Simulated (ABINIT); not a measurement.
## A GW chain in ABINIT: SnS2 (I-42d)

How does a plane-wave GW calculation on SnS2 (I-42d) run from the first input to the gap?

Main program and level: ABINIT 10.8.3; PBEsol and many-body steps on it, plane waves.

This is a report of a sequence of runs, with most program output left out.

**1. Set-up**

It takes space group I-42d (No. 122, tetragonal). Conventional cell: a = 5.926 Å, b = 5.926 Å, c = 9.822 Å, α = 90.00°, β = 90.00°, γ = 90.00°. Sn has 4 S at 2.41 Å nearest. Nearest to S lie 2 Sn at 2.41 Å. Farther neighbours and most contacts between anions are not listed.

The cell and positions are those that the Materials Project relaxed with its own functionals (PBE, PBE+U or r2SCAN), kept fixed. This is not the form that SnS2 usually takes at ambient conditions.

**2. Ground state**

This step: ABINIT 10.8.3; DFT, PBEsol, plane waves, norm-conserving pseudopotentials.

The ground-state density comes first.

Input file run.abi:

```
acell 3*1.0 Angstrom
rprim 
  -2.963248524800 2.963248524800 4.911119357700
  2.963248524800 -2.963248524800 4.911119357700
  2.963248524800 2.963248524800 -4.911119357700
ntypat 2
znucl 50 16
natom 6
typat 1 1 2 2 2 2
xred 
  0.750000000000 0.250000000000 0.500000000000
  0.000000000000 0.000000000000 0.000000000000
  0.875000000000 0.880262000000 0.505262000000
  0.119738000000 0.625000000000 0.994738000000
  0.375000000000 0.369738000000 0.494738000000
  0.630262000000 0.125000000000 0.005262000000
pp_dirpath "pseudos"
pseudos "Sn.upf, S.upf"
ecut 38
ngkpt 4 4 4
nshiftk 1
shiftk 0 0 0
kptopt 1
chksymbreak 0
nband 41
occopt 1
tolvrs 1e-08
nstep 60
prtwf 0
optforces 0
optstress 0
indata_prefix "in"
outdata_prefix "out"
tmpdata_prefix "tmp"
```

On the command line:

```console
$ OMP_NUM_THREADS=1 mpirun -n 4 abinit run.abi > log
```

Elapsed: 2.3 min, on 4 MPI ranks of Arm Neoverse V1, shared host; peak memory 0.78 GiB.

Numbers from this step:

```yaml
total_energy: -13251.2028 eV
gap: 1.853 eV
k_of_the_valence_top: 0, 0, 0
k_of_the_conduction_bottom: 0, 0, 0
least_direct_gap: 1.853 eV
```

The gap is direct, at Γ.

**3. Bands along the symmetry lines**

Levels along a band path, at the cheap level, show where the edges lie and whether the meshes to come will hold them.

Input file run.abi:

```
acell 3*1.0 Angstrom
rprim 
  -2.963248524800 2.963248524800 4.911119357700
  2.963248524800 -2.963248524800 4.911119357700
  2.963248524800 2.963248524800 -4.911119357700
ntypat 2
znucl 50 16
natom 6
typat 1 1 2 2 2 2
xred 
  0.750000000000 0.250000000000 0.500000000000
  0.000000000000 0.000000000000 0.000000000000
  0.875000000000 0.880262000000 0.505262000000
  0.119738000000 0.625000000000 0.994738000000
  0.375000000000 0.369738000000 0.494738000000
  0.630262000000 0.125000000000 0.005262000000
pp_dirpath "pseudos"
pseudos "Sn.upf, S.upf"
ecut 38
iscf -2
irdden 1
kptopt 0
nkpt 40
kpt 
  0.00000000 0.00000000 0.00000000
  0.00000000 0.00000000 0.12500000
  0.00000000 0.00000000 0.25000000
  0.00000000 0.00000000 0.37500000
  0.00000000 0.00000000 0.50000000
  0.06250000 0.06250000 0.43750000
  0.12500000 0.12500000 0.37500000
  0.18750000 0.18750000 0.31250000
  0.25000000 0.25000000 0.25000000
  0.18750000 0.31250000 0.18750000
  0.12500000 0.37500000 0.12500000
  0.06250000 0.43750000 0.06250000
  0.00000000 0.50000000 0.00000000
  0.00000000 0.37500000 0.00000000
  0.00000000 0.25000000 0.00000000
  0.00000000 0.12500000 0.00000000
  0.00000000 0.00000000 0.00000000
  0.12500000 0.12500000 -0.12500000
  0.25000000 0.25000000 -0.25000000
  0.37500000 0.37500000 -0.37500000
  0.50000000 0.50000000 -0.50000000
  0.46025386 0.53974614 -0.46025386
  0.42050773 0.57949227 -0.42050773
  0.38076160 0.61923840 -0.38076160
  0.34101546 0.65898454 -0.34101546
  -0.34101546 0.34101546 0.34101546
  -0.25576160 0.25576160 0.25576160
  -0.17050773 0.17050773 0.17050773
  -0.08525386 0.08525386 0.08525386
  0.00000000 0.00000000 0.00000000
  -0.00000000 0.00000000 0.50000000
  -0.04550773 0.04550773 0.50000000
  -0.09101547 0.09101547 0.50000000
  -0.13652320 0.13652320 0.50000000
  -0.18203093 0.18203093 0.50000000
  0.50000000 0.50000000 -0.18203093
  0.50000000 0.50000000 -0.26152320
  0.50000000 0.50000000 -0.34101547
  0.50000000 0.50000000 -0.42050773
  0.50000000 0.50000000 -0.50000000
istwfk *1
nband 46
nbdbuf 7
tolwfr 1e-07
nstep 50
prtwf 0
prtvol 0
indata_prefix "in"
outdata_prefix "out"
tmpdata_prefix "tmp"
```

It took 2.4 min on 4 MPI ranks; peak memory 0.76 GiB; 9.4 min of CPU time.

This step gave:

```yaml
gap: 1.853 eV
k_of_the_valence_top: 0, 0, 0
k_of_the_conduction_bottom: 0, 0, 0
least_direct_gap: 1.853 eV
```

The gap is 1.853 eV, as in the run before at this level.

Electronic bands along the path, in eV, zero at the top of the highest filled band:

```
     point  band 31  band 32  band 33  band 34  band 35  band 36  band 37  band 38
         Γ    -1.38    -0.26    -0.26     0.00     1.85     3.02     3.25     5.17
   halfway    -1.02    -0.62    -0.42    -0.31     2.55     3.01     3.98     4.77
         X    -0.63    -0.63    -0.17    -0.17     2.48     2.48     4.50     4.50
   halfway    -0.59    -0.59    -0.26    -0.26     2.52     2.52     4.49     4.49
         P    -0.49    -0.49    -0.40    -0.40     2.56     2.56     4.47     4.47
   halfway    -0.73    -0.59    -0.41    -0.23     2.57     2.82     4.42     4.69
         N    -0.85    -0.72    -0.46    -0.22     2.79     3.02     4.40     4.57
   halfway    -1.18    -0.75    -0.36    -0.14     2.44     3.08     3.82     4.70
         Γ    -1.38    -0.26    -0.26     0.00     1.85     3.02     3.25     5.17
   halfway    -1.44    -0.74    -0.39    -0.39     2.47     2.89     3.88     4.15
         M    -1.44    -1.44    -0.36    -0.36     2.62     2.62     3.35     3.35
   halfway    -1.37    -1.04    -0.43    -0.28     2.62     2.75     3.39     3.64
         S    -1.17    -0.63    -0.60    -0.12     2.67     2.96     3.56     4.23
jump to S0    -1.17    -0.63    -0.60    -0.12     2.67     2.96     3.56     4.23
   halfway    -1.04    -0.66    -0.51    -0.19     2.57     3.17     3.96     4.60
         Γ    -1.38    -0.26    -0.26     0.00     1.85     3.02     3.25     5.17
 jump to X    -0.63    -0.63    -0.17    -0.17     2.48     2.48     4.50     4.50
   halfway    -0.65    -0.65    -0.20    -0.20     2.54     2.54     4.56     4.56
         R    -0.74    -0.74    -0.27    -0.27     2.66     2.66     4.41     4.41
 jump to G    -0.74    -0.74    -0.27    -0.27     2.66     2.66     4.41     4.41
   halfway    -1.05    -1.05    -0.34    -0.34     2.71     2.71     3.67     3.67
         M    -1.44    -1.44    -0.36    -0.36     2.62     2.62     3.35     3.35
```

**4. Empty states on the mesh, 2×2×2 mesh, 715 bands**

The sums over transitions need many empty states on a uniform mesh; this step solves for them.

Input file run.abi:

```
acell 3*1.0 Angstrom
rprim 
  -2.963248524800 2.963248524800 4.911119357700
  2.963248524800 -2.963248524800 4.911119357700
  2.963248524800 2.963248524800 -4.911119357700
ntypat 2
znucl 50 16
natom 6
typat 1 1 2 2 2 2
xred 
  0.750000000000 0.250000000000 0.500000000000
  0.000000000000 0.000000000000 0.000000000000
  0.875000000000 0.880262000000 0.505262000000
  0.119738000000 0.625000000000 0.994738000000
  0.375000000000 0.369738000000 0.494738000000
  0.630262000000 0.125000000000 0.005262000000
pp_dirpath "pseudos"
pseudos "Sn.upf, S.upf"
ecut 38
ngkpt 2 2 2
nshiftk 1
shiftk 0 0 0
kptopt 1
chksymbreak 0
iscf -2
irdden 1
istwfk *1
nband 715
nbdbuf 64
tolwfr 1e-09
nstep 60
prtvol 0
indata_prefix "in"
outdata_prefix "out"
tmpdata_prefix "tmp"
```

Run time: 20 min. Hardware: 4 MPI ranks; peak memory 1.4 GiB; 78 min of CPU time.

Numbers from this step:

```yaml
gap: 1.853 eV
k_of_the_valence_top: 0, 0, 0
k_of_the_conduction_bottom: 0, 0, 0
least_direct_gap: 1.853 eV
k_points_computed: 4
lowest_point_of_the_top_converged_band_above_the_valence_top: 127.2130 eV
```

On this mesh the gap is 1.853 eV.

**5. Screening, 2×2×2 mesh, 459 bands, screening to 157 eV**

The RPA dielectric matrix is built and inverted for each q.

This step: RPA screening on PBEsol, plane waves, norm-conserving pseudopotentials.

run.abi: that of step 4 with these lines changed.

```diff
@@ -24,10 +24,11 @@
 chksymbreak 0
-iscf -2
-irdden 1
 istwfk *1
-nband 715
-nbdbuf 64
-tolwfr 1e-09
-nstep 60
-prtvol 0
+occopt 1
+irdwfk 1
+optdriver 3
+nband 459
+ecuteps 5.77
+inclvkb 2
+awtr 1
+symchi 1
 indata_prefix "in"
```

Elapsed: 13 min, on 4 MPI ranks; peak memory 14 GiB.

Numbers from this step:

```yaml
eps_infinity_with_local_fields_on_this_mesh_along_the_program_s_q_direction: 6.033
the_same_without_local_fields: 7.810
plasma_frequency: 23.31 eV
plane_waves_in_the_screening_matrix: 767
```

Local fields lower ε∞ by 23 %. On a Γ-centred mesh this coarse the value itself is usually too large, while a short band sum pulls it down.

**6. Self-energy, 2×2×2 mesh, 459 bands, screening to 157 eV**

The self-energy is evaluated for the states that the input lists, and the levels follow from it, in one-shot runs by the linearised quasiparticle equation.

This step: G0W0 on PBEsol, plane waves, norm-conserving pseudopotentials.

run.abi: that of step 5 with these lines changed.

```diff
@@ -27,8 +27,21 @@
 irdwfk 1
-optdriver 3
+optdriver 4
 nband 459
+gwcalctyp 0
+ecutsigx 38
+symsigma 1
+nkptgw 4
+kptgw 
+  0.0000000000 0.0000000000 0.0000000000
+  0.5000000000 0.0000000000 0.0000000000
+  0.5000000000 0.5000000000 0.0000000000
+  0.5000000000 0.5000000000 0.5000000000
+bdgw 
+  32 36
+  33 36
+  33 36
+  33 36
 ecuteps 5.77
-inclvkb 2
-awtr 1
-symchi 1
+irdscr 1
+ppmodel 1
 indata_prefix "in"
```

Run time: 5.7 min. Hardware: 4 MPI ranks; peak memory 12 GiB; 23 min of CPU time.

This step gave:

```yaml
g0w0_gap_on_the_mesh: 3.094 eV
starting_gap_on_the_mesh: 1.853 eV
k_of_the_valence_top: 0, 0, 0
k_of_the_conduction_bottom: 0, 0, 0
z_at_the_valence_top: 0.774
z_at_the_conduction_bottom: 0.798
least_direct_g0w0_gap_on_the_computed_points: 3.094 eV
```

The gap on the mesh goes from 1.85 eV to 3.09 eV, a correction of +1.24 eV.

Limits: finite bands, cutoff and mesh; no spin-orbit coupling; coarse k mesh. v1 is the top filled band, c1 the lowest empty one. The levels before and after the correction (eV, zero at the valence-band top of each column):

```csv
,conduction bottom,valence top
Kohn-Sham,1.85,0.00
G0W0,3.09,0.00
```

|  | level | energy (eV) |
| --- | --- | --- |
| Kohn-Sham | Γ v3-v2 | -0.264 |
| Kohn-Sham | Γ v1 | 0.000 |
| Kohn-Sham | Γ c1 | 1.853 |
| Kohn-Sham | Γ c2 | 3.024 |
| G0W0 | Γ v3-v2 | -0.262 |
| G0W0 | Γ v1 | 0.000 |
| G0W0 | Γ c1 | 3.094 |
| G0W0 | Γ c2 | 4.410 |

**7. Where the time went**

Times are wall times on 4 MPI ranks of Arm Neoverse V1, shared host, good to a factor of about two.

```csv
step,time,share,memory (GiB)
ground state,2.3 min,5 %,0.78
bands along the symmetry lines,2.4 min,6 %,0.76
empty states on the mesh,20 min,46 %,1.4
screening,13 min,30 %,14
self-energy,5.7 min,13 %,12
```

**8. Results**

```
PBEsol gap           : 1.85 eV, direct
G0W0 gap on the mesh : 3.09 eV
GW settings          : 2×2×2 mesh, 459 bands, screening to 157 eV, Godby-Needs plasmon pole
known limits         : not at the basis limit; no spin-orbit coupling; coarse k mesh
```

What this shows: G0W0 moves the gap on the mesh from 1.85 eV to 3.09 eV (+1.24 eV), with Z of 0.77 and 0.80 at the edges. Local fields lower the RPA ε∞ on this mesh from 7.81 to 6.03; a Γ-centred mesh this coarse tends to raise both, most where the direct gap is narrow, while a short band sum lowers them. The dearest step here is «empty states on the mesh». Bands and cutoff are finite, so the gap is not at the basis limit. The miss can reach some tenths of an eV and take either sign; the mesh is an error of its own. The 2×2×2 mesh is coarse for this cell, which bears on the long-range parts of exchange and screening. The many-body steps are scalar-relativistic: spin-orbit coupling is not in them.

[Paths, hosts, dates, memory and timing lines, banners, echoed tables and standing remarks are left out of the program output.]

[Logs are printed without paths, hosts, clocks, repeated set-up lines and the standing remarks that a program may print on its own settings, such as how far it seeks lower states.]

[Runs of the session that timed out or met a known fault of the program may be left out.]

[Hosts, paths, dates, database ids (printed as entryN), source tags and the programs' standing remarks are cut or masked in the printed files.]

[G0W0 gaps are taken among the corrected bands and points alone; a level outside them can change the order at an edge.]

[Where the unnamed code stands beside ABINIT at settings called matched, ABINIT's density can come from a denser mesh and the files from another edition; pairs whose starting gaps differed by over 0.03 eV were left out, so agreement reads better than it is.]
